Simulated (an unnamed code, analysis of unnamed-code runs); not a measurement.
# Charge state 0 of H_i (bond centre, by O) in Na2WO4 (Fd-3m), part 2 of 2

One charge state (0) of a hydrogen interstitial in Na2WO4 (Fd-3m), run in a cell of 56 host atoms with 1 H put in.

unnamed code; plane-wave PAW DFT, PBEsol; relaxation and single points of a defect supercell.

So far: Set-up; Relaxation, PBEsol.

**2. Relaxation, PBEsol (continued)**

Level of this step: plane-wave PAW DFT, PBEsol; relaxation of all atoms of a defect supercell; PAW set soft_1 (unnamed code).

Relaxation path (22 of 30):

```
step  energy less that of the first step (eV)  largest force component (eV/Å)
   1                                   0.0000                         60.1947
   2                                 -17.1021                         11.2745
   4                                 -21.6698                          3.4566
   5                                 -22.3680                          1.9516
   7                                 -22.9214                          2.3639
   8                                 -23.2723                          2.3826
   9                                 -23.4722                          1.9349
  11                                 -23.7755                          0.4824
  12                                 -23.7965                          0.1074
  13                                 -23.7321                          0.7004
  15                                 -23.7961                          0.7514
  16                                 -23.8169                          0.0894
  18                                 -23.8180                          0.1021
  19                                 -23.8186                          0.0450
  20                                 -23.8043                          0.2442
  22                                 -23.8177                          0.0723
  23                                 -23.8190                          0.0088
  24                                 -23.8192                          0.0168
  26                                 -23.8191                          0.0310
  27                                 -23.8193                          0.0047
  29                                 -23.8193                          0.0273
  30                                 -23.8193                          0.0018
```

Relaxation steps 13, 15, 20, 22, 25, 26, 29 were tried and not accepted.

The atoms that moved most (Å, from the sites as typed, ahead of the random displacement):

```
atom      dx      dy      dz  length
 H57  -0.977   0.187  -0.988   1.402
 W24   0.058   0.277   0.058   0.288
 O52   0.147   0.174   0.073   0.239
 O42   0.070   0.173   0.146   0.237
 O47  -0.132  -0.077  -0.133   0.203
 Na9   0.042  -0.119  -0.154   0.199
 Na1  -0.150  -0.116   0.042   0.195
 O26   0.047  -0.095   0.064   0.123
```

The largest force component ends at 0.0018 eV/Å, within the tolerance of 0.01 eV/Å. The energy fell by 23.82 eV, counted from the randomly displaced start.

Neighbours of H57 at the end:

```
atom  distance (Å)
 O53         0.987
 W24         2.289
 Na9         2.295
 Na1         2.302
 O26         2.305
 O34         2.319
 W18         2.736
 O45         2.897
```

**3. Single point**

This run also reports how far each state near the gap is spread, and the spin density at the nuclei.

The input, q0_M1.point/input.yaml:

```yaml
crystal:
  checkpoint: "../q0_M1.relax_smeared.run"
  host: checkpoint
basis:
  ecutwfc: 420
  xc_grid: 2
hamiltonian:
  xc: pbesol
  pseudopotentials: { kind: paw, paw: { folder: soft_1 }, xc_functional: pbe }
kpoints:
  mp_grid: { grid: [1, 1, 1] }
magnetization:
  spin_polarized: true
  initial_magnetization: 1
  spin_locking: { lock_magnetization: hard }
scf:
  occupations: { method: fermi_dirac, width: 0.01 }
  max_iter: 60
output:
  forces: true
  eigenvalues: true
  charged_corrections:
    epsilon: 2.86
    static_epsilon: 6.1
    defect_position: [0.442943, 0.442943, 0.442943]
  eigenstates: { localisation: true }
  populations: true
  efg: {}
  band_densities: [{ bands: [v1, v1] }, { bands: [c1, c1] }]
  write_density: true
  write_potential: true
  volumetric_format: npy
checkpoint:
  read: "../q0_M1.relax_smeared.run"
  write: "../q0_M1.point.run"
  compress: false
  write_wavefunctions: false
  write_every: 100000
```

The run is started by

```bash
$ dft run input.yaml --threads 4 --pin off --max-ram 7536MiB --backend cpu --events-out ev --progress --plain --runs-dir out
```

Numbers of over 12 decimals in the logs are rounded to 6 here.

What it wrote:

```text
[...]
crystal.checkpoint: the structure is that of <dir>, a `relax` run, at its step 30: its result, under pbesol at a charge of 0 e; 57 atoms read, 0 with a starting moment; crystal.structure_sha256 for this input is
W: output.efg is read without spin–orbit coupling, which moves field gradients at and beside such atoms by some per cent and up to a factor of two; PAW files take it under magnetization.noncollinear and magnetization.spin_orbit
[...]
Crystal: 57 atoms, lattice volume = 755.765 Å³
Basis set: ecut = 420 eV, 14771 PW (Γ), exchange–correlation on 128×128×128 points (8 copies of the dense FFT grid, shifted against one another)
Bands: 282, of which v1, the nominal top of the filled ones, is band 225 counted from 1 (224 counted from 0)
Symmetry: 1 space group operations
[...]
k-points: 1
[...]
Starting moments: Σ|m| = 1 μB on 57 of 57 sites; this step starts from the density that it was given
[...]
SCF iter   1: F=—  HF=-123674.874897 eV  |F-HF|=—  |Δ(HF+E_count)|=         —  Δρ=4.59e-7 (↑4.59e-7 ↓4.55e-7)  dr2=5.60e-9  dr2_m=1.11e-11  M=1.000 μB ∫|m|=1.108 μB  β_m=0.30  ethr=3.95e-12  ⟨swp⟩=4.5  Hψ=1431  notcnv=0
[...]
SCF iter   2: F=-123674.874897 eV  HF=-123674.874897 eV  |F-HF|=9.60e-10  |Δ(HF+E_count)|=  1.75e-10  Δρ=2.37e-7 (↑2.37e-7 ↓2.28e-7)  dr2=1.91e-9  dr2_m=7.04e-12  M=1.000 μB ∫|m|=1.108 μB  ethr=1.25e-12  ⟨swp⟩=6.0  Hψ=2349  notcnv=0
SCF 1 converged in 2 iterations: F = -123674.874897 eV  dr2 = 1.91e-9
[...]
SCF converged after 2 iterations
Magnetization: 1.0000 μB (225.0000 up, 224.0000 down)
Absolute magnetization: 1.1097 μB (∫|ρ↑−ρ↓|, with the PAW one-centre terms)
[...]
Per-site moments (μB) at R_I (Å): [(0.000357547, 0.940051), (0.000288063, 0.977432), (-1.7452611488595468e-5, 0.978279), [... 54 left out ...]
Free energy (F): -123674.874897 eV
[...]
Internal energy: -123674.874897 eV  (E = F + TS)
E sigma→0 (E₀):  -123674.874897 eV
Fermi energy:    8.551086 (↑ 8.720855, ↓ 6.695635) eV
[...]
--- Forces (eV/Å), atoms counted from 1 ---
  atom   1  Na     0.00060980     0.00019069     0.00011394
  atom   2  Na     0.00000481    -0.00005768    -0.00007114
  [... 2 atoms left out ...]
  atom   5  Na     0.00052937     0.00075608     0.00056213
  [... 3 atoms left out ...]
  atom   9  Na     0.00066376    -0.00062000     0.00028121
  [... 14 atoms left out ...]
  atom  24  W     -0.00069191    -0.00061748    -0.00161762
  [... 1 atom left out ...]
  atom  26  O     -0.00125624     0.00072398     0.00033197
  [... 15 atoms left out ...]
  atom  42  O      0.00143561    -0.00007605     0.00152084
  [... 4 atoms left out ...]
  atom  47  O     -0.00113647    -0.00047036     0.00176637
  [... 4 atoms left out ...]
  atom  52  O     -0.00078182    -0.00008519    -0.00026205
  atom  53  O      0.00166147    -0.00145549    -0.00083289
  [... 3 atoms left out ...]
  atom  57  H     -0.00136585     0.00148324     0.00039801
  max |Σ_I F_I| component: 8.30e-5 eV/Å
--- PAW observables at the nuclei: V_zz in 10²¹ V/m², potentials from the cell's mean, atoms counted from 1 ---
  atom   1  Na V_zz =    +0.859460   η = 0.5424   by run symmetry: allowed
            electrostatic potential = -979.676438 V   contact ρ = 5895.182761 e/Å³   contact ρ_s (e/Å³): all electrons +0.027135, valence +0.026296
  [... 6 lines on atoms farther from the defect left out ...]
  atom   5  Na V_zz =    +0.962127   η = 0.2026   by run symmetry: allowed
[...]
atom   9  Na V_zz =    +0.858951   η = 0.5489   by run symmetry: allowed
[...]
atom  24  W  V_zz =   +31.590099   η = 0.5289   by run symmetry: allowed
[...]
atom  26  O  V_zz =    +1.790811   η = 0.7352   by run symmetry: allowed
[...]
atom  42  O  V_zz =    +2.623033   η = 0.8097   by run symmetry: allowed
[...]
atom  47  O  V_zz =    +3.132106   η = 0.5615   by run symmetry: allowed
[...]
atom  52  O  V_zz =    +2.616181   η = 0.8156   by run symmetry: allowed
[...]
atom  53  O  V_zz =    +9.527187   η = 0.7926   by run symmetry: allowed
[...]
atom  57  H  V_zz =    +3.677979   η = 0.0924   by run symmetry: allowed
[...]
--- Band table (eV) ---
[...]
--- Löwdin populations: 57 sites ---
  site symbol       q [e]    m [muB]
     0     Na      8.2697     0.0050
     1     Na      8.2690     0.0010
  [... 2 atoms left out ...]
     4     Na      8.2772     0.0130
  [... 3 atoms left out ...]
     8     Na      8.2696     0.0050
  [... 14 atoms left out ...]
    23      W     12.4784     0.6160
  [... 1 atom left out ...]
    25      O      6.7372     0.0088
  [... 15 atoms left out ...]
    41      O      6.7224    -0.0124
  [... 4 atoms left out ...]
    46      O      6.7627     0.1555
  [... 4 atoms left out ...]
    51      O      6.7223    -0.0121
    52      O      6.7330     0.0478
  [... 3 atoms left out ...]
    56      H      0.6690     0.0007
  spilling = 0.004762 (of n_electrons = 449.000000)
--- Band densities, each state counted as filled ---
  window                                       electrons  max residual (eV)  cut levels
  bands: [v1, v1]                    1.000000 + 1.000000             8.8e-6           0
  bands: [c1, c1]                    1.000000 + 1.000000             8.8e-6           0
```

Run time: 15 s. Hardware: 4 threads of Arm Neoverse V2, shared host; peak memory 1.4 GiB; 52 s of CPU time.

From eigenstates.tsv, first k-point; energies on the run's zero. The participation number counts the atoms that a state is spread over, of 57; bands count from 0.

```
spin  band  energy (eV)  occupation  participation  largest share on  share
down   218        4.194        1.00           18.5               O32   0.13
down   219        4.261        1.00           22.5               O29   0.08
down   220        4.274        1.00           21.6               O28   0.07
down   221        4.275        1.00           17.9               O32   0.15
down   222        4.390        1.00            7.5               O47   0.33
down   223        4.485        1.00            3.7               O47   0.50
down   224        8.906        0.00           10.4               W24   0.27
down   225        9.406        0.00           14.0               W24   0.23
down   226        9.489        0.00            8.2               W18   0.30
down   227        9.507        0.00            6.5               W24   0.35
down   228        9.517        0.00            8.1               W18   0.31
  up   219        4.256        1.00           22.4               O29   0.08
  up   220        4.268        1.00           12.6               O32   0.22
  up   221        4.273        1.00           21.8               O36   0.06
  up   222        4.287        1.00           17.9               O47   0.14
  up   223        4.436        1.00            4.3               O47   0.46
  up   224        8.196        1.00            4.7               W24   0.41
  up   225        9.247        0.00           30.4               W24   0.13
  up   226        9.269        0.00            3.3               W24   0.51
  up   227        9.484        0.00            5.2               W18   0.41
  up   228        9.510        0.00            7.7               W18   0.33
  up   229        9.556        0.00           11.3               W23   0.16
```

Under PBEsol at the zone centre alone, the highest filled state is spin up, spread over 5 of 57 atoms, and the lowest empty one, 0.71 eV above it, is spin down, spread over 10 of 57 atoms.

Valence electrons by atom (Löwdin), nearest atoms first, with the excess over far atoms of the same element, which can also hold differences between inequivalent host sites (the log counts sites from 0):

```
atom  distance from the centre (Å)  electrons  excess
 O53                          0.88      6.733   0.003
 W24                          1.14     12.478   0.205
 H57                          1.40      0.669       -
 O47                          2.09      6.763   0.033
 O42                          2.46      6.722  -0.007
 O52                          2.46      6.722  -0.007
 Na5                          3.03      8.277   0.004
 Na1                          3.19      8.270  -0.003
```

The largest moments in the atoms' spheres: W24 0.20, O47 0.12, O53 0.02, O42 -0.01, O52 -0.01, O26 0.01 μB.

Contact couplings A = (2/3) μ0 ge μB gN μN ρs / (2S h), for each element's most abundant magnetic isotope:

```
atom  isotope  distance from the centre (Å)  contact spin density (e/Å³)  A (MHz)
 W24     183W                          1.14                         14.1    392.9
 O53      17O                          0.88                        0.411    -36.9
 Na5     23Na                          3.03                        0.172     30.2
Na15     23Na                          3.70                        0.137     24.0
 W18     183W                          3.63                        0.839     23.4
 O47      17O                          2.09                        0.230    -20.7
 O26      17O                          3.27                        0.154    -13.9
 O34      17O                          3.27                        0.153    -13.8
 O38      17O                          3.93                        0.140    -12.6
 O30      17O                          5.39                        0.123    -11.0
```

Spin density in the ac plane at fractional y = 0.443, through the centre, with atoms of H within 0.45 Å of it.

Values in units of 1e-2 e/Å³, 13 rows by 16 columns, each cell a mean:
```
 0.0  0.0  0.0  0.0  0.0  0.0  0.0  0.0  0.0  0.0  0.0  0.0  0.0  0.0  0.0  0.0
 0.0  0.0  0.0  0.0  0.0  0.0  0.0  0.0  0.0  0.0  0.0  0.0  0.0  0.0  0.0  0.0
 0.0  0.0  0.0  0.0  0.0  0.0  0.0  0.0  0.0  0.0  0.0  0.0  0.0  0.0  0.0  0.0
 0.0  0.0  0.0  0.0  0.0  0.0  0.0  0.0 -0.1  0.1  0.2  0.1  0.0  0.0  0.0  0.0
 0.0  0.0  0.0  0.0  0.0  0.0  0.0  0.0 -0.1  3.0  3.3  0.4  0.0  0.0  0.0  0.0
 0.0  0.0  0.0  0.0  0.0  0.0  0.2  2.3  2.0  1.6  1.7  0.1  0.0  0.0  0.0  0.0
 0.0  0.0  0.0  0.0  0.0  0.0  0.2  4.2  8.8  1.0 -0.1  0.0  0.0  0.0  0.0  0.0
 0.0  0.0  0.0  0.0  0.0  1.1  3.2  0.4  0.9  0.3  0.0  0.0  0.0  0.0  0.0  0.0
 0.0  0.0  0.0  0.0 -0.1  0.8  2.0  0.1  0.1  0.0  0.0  0.0  0.0  0.0  0.0  0.0
 0.0  0.0  0.0  0.0  0.0 -0.1  0.0  0.0  0.0  0.0  0.0  0.0  0.0  0.0  0.0  0.0
 0.0  0.0  0.0  0.0  0.0  0.0  0.0  0.0  0.0  0.0  0.0  0.0  0.0  0.0  0.0  0.0
 0.0  0.0  0.0  0.0  0.0  0.0  0.0  0.0  0.0  0.0  0.0  0.0  0.0  0.0  0.0  0.0
 0.0  0.0  0.0  0.0  0.0  0.0  0.0  0.0  0.0  0.0  0.0  0.0  0.0  0.0  0.0  0.0
```
Columns run along a (9.1 Å), rows up along c (9.1 Å). Atoms in or near the plane, at fractional coordinates: H at (0.34, 0.33).

Electrostatic potential energy in the ac plane at fractional y = 0.443, through the centre, with atoms of H within 0.45 Å of it. With pseudopotentials it is smooth inside the atoms' cores, unlike the true potential.

Ten even steps from '_' (-22 eV) to '@' (11 eV), each cell a mean:
```
____::##@@@@@@@@@@@@@@@@@@@@%%%%%%%%@@@@@@@@%%++..__
..::++%%@@@@@@@@@@@@@@@@@@@@%%##**##%%@@@@@@++..::..
**##%%@@@@@@@@@@@@####@@@@%%##==..==##@@@@%%::__::**
@@@@@@@@@@@@@@@@%%**##@@@@@@##==..==##@@@@@@**==##%%
@@@@@@@@@@@@@@@@@@@@@@@@@@@@%%##**##%%@@@@@@@@@@@@@@
@@@@@@@@@@@@@@@@@@@@@@@@@@@@@@@@%%@@@@@@@@@@@@@@@@@@
@@@@@@@@@@@@@@@@@@@@@@@@@@@@@@@@@@@@@@@@@@%%%%%%@@@@
@@@@@@%%%%@@@@@@@@@@@@@@@@@@@@@@@@@@@@@@%%##++**%%@@
@@@@%%**##@@@@@@@@@@@@@@%%%%##++**@@@@@@%%++..::**%%
@@@@@@%%%%@@@@@@@@@@%%##****==..--%%@@@@%%**::--##%%
@@@@@@@@@@@@@@@@@@@@##++::..::--**@@@@@@@@%%####%%%%
@@@@@@@@@@@@@@@@@@@@##==____..++%%@@@@@@@@@@%%%%@@@@
@@%%%%%%%%@@@@@@@@%%##++::__::++%%@@@@@@@@@@@@@@@@@@
%%%%####%%%%@@@@%%==::==++++**##%%@@@@@@@@@@@@@@@@@@
%%##++++##%%%%%%++____--##%%%%%%@@@@@@@@@@%%**%%@@@@
%%%%****##%%%%##..__::**@@@@@@@@@@@@@@@@@@%%**%%@@@@
@@%%%%%%%%%%%%##====##@@@@@@@@@@@@@@@@@@@@@@@@@@@@@@
@@@@@@@@@@@@@@%%%%%%%%@@@@@@@@@@@@@@@@@@@@@@@@@@@@@@
@@@@@@@@@@@@@@@@%%%%%%@@@@@@@@@@@@@@@@@@@@@@@@@@@@@@
@@@@%%##%%@@@@@@%%%%%%%%@@@@@@@@%%%%@@@@@@@@@@@@@@@@
####--..++@@@@@@%%****##%%@@@@%%**##@@@@@@@@@@@@%%##
::--....++@@@@@@%%++++##%%@@@@@@%%%%@@@@@@@@@@%%**--
____::**%%@@@@@@%%####%%%%@@@@@@@@@@@@@@@@@@%%**::__
____..**@@@@@@@@@@%%%%%%@@@@@@@@@@@@@@@@@@@@%%++____
```
Columns run along a (9.1 Å; values clipped at the 3rd and 97th percentile), rows up along c (9.1 Å). Atoms in or near the plane, at fractional coordinates: H at (0.34, 0.33).

Valence density in the ac plane at fractional y = 0.443, through the centre, with atoms of H within 0.45 Å of it. It is the smooth field of the valence electrons, not physical close to the nuclei.

Ten steps, logarithmic in the rise over the least value, from '0' (0.0 e/Å³) to '9' (4.5 e/Å³), each cell a mean:
```
98632101122100011100135678
76421012344310134311257877
43211113566421367631358876
31110113566421267631246764
10000113454310134310124442
00111112232100011100012211
01333211111001222100012210
13455421000012454320135520
13566421000124677531258741
13455420001245787531247631
01333210012467776531023310
00111000123577765310001100
00110001355667643210122210
02342113577765421101245431
13553114688753210001356642
12443114787642100002356642
01221013565421000011345431
00111001232210011111222210
12333100111000133321111100
34665310122101245542100111
46787421244311356642101123
67887421255311345542101245
98765310133200133321012368
99753200011000011100023579
```
Columns run along a (9.1 Å), rows up along c (9.1 Å). Atoms in or near the plane, at fractional coordinates: H at (0.34, 0.33).

From the caveats of place-levels on the PBEsol run of this state at the zone centre alone, each cut to its opening words:

- charge 0 (1 μB): its only k-point is the zone centre, where a defect's energies can be off by tenths of an eV or more
- charge 0 (1 μB): its displacements don't fall off away from the defect: farther atoms stand 0.028 Å off the host's places
- charge 0 (1 μB): flagged: stability check not made

**4. Summary of results**

```json
{
 "charge": "0",
 "total moment": "1.00 μB, locked in the input",
 "energy gained in the first finished relaxation of this state as set up": "23.82 eV, from the start as set up",
 "largest displacement from the places given at the start": "1.40 Å",
 "neighbours of H57": "O 0.99, W 2.29, Na 2.29, Na 2.30, O 2.30, O 2.32 Å",
 "highest filled state at the first k-point": "spin up, spread over 5 of 57 atoms",
 "lowest empty state at the first k-point": "0.71 eV above it, spin down, spread over 10 of 57 atoms",
 "largest contact hyperfine coupling": "393 MHz (183W, W24)"
}
```

At charge 0 the cell relaxes by 23.82 eV from its start (a figure that depends in part on that start) in its first finished relaxation; after the last one (PBEsol) atoms stand up to 1.40 Å from the places given at the start; at the first k-point the highest filled state is spread over 5 of 57 atoms and the lowest empty one lies 0.71 eV above it. place-levels (PBEsol) holds charge 0 at 1 μB, and puts (+1/0) at 4.07 eV above the valence top, with a gap of 4.98 eV. The energy fell by 23.819 eV from the randomly displaced start; against the sites as typed, H57 ends farthest off, by 1.40 Å. H57 ends 1.40 Å from where it was put, so the defect's name tells the start alone. Limits: sampling at the zone centre alone can move energies of charged and open-shell states by tenths of an eV or more in cells of this size; PBEsol makes the gap too small and tends to spread out bound carriers; spin–orbit coupling, which can matter with heavy atoms, is left out.

[Logs are printed without paths, hosts, clocks, repeated set-up lines and the standing remarks that a program may print on its own settings, such as how far it seeks lower states.]

[Hosts, paths, dates, database ids (printed as entryN), source tags and the programs' standing remarks are cut or masked in the printed files.]

[A defect's name tells the site on which it was built; relaxed atoms can leave that site.]

[For some hosts the program warned that the k-mesh of the response run may be too coarse for force constants and the static dielectric constant; such warnings are not shown here.]
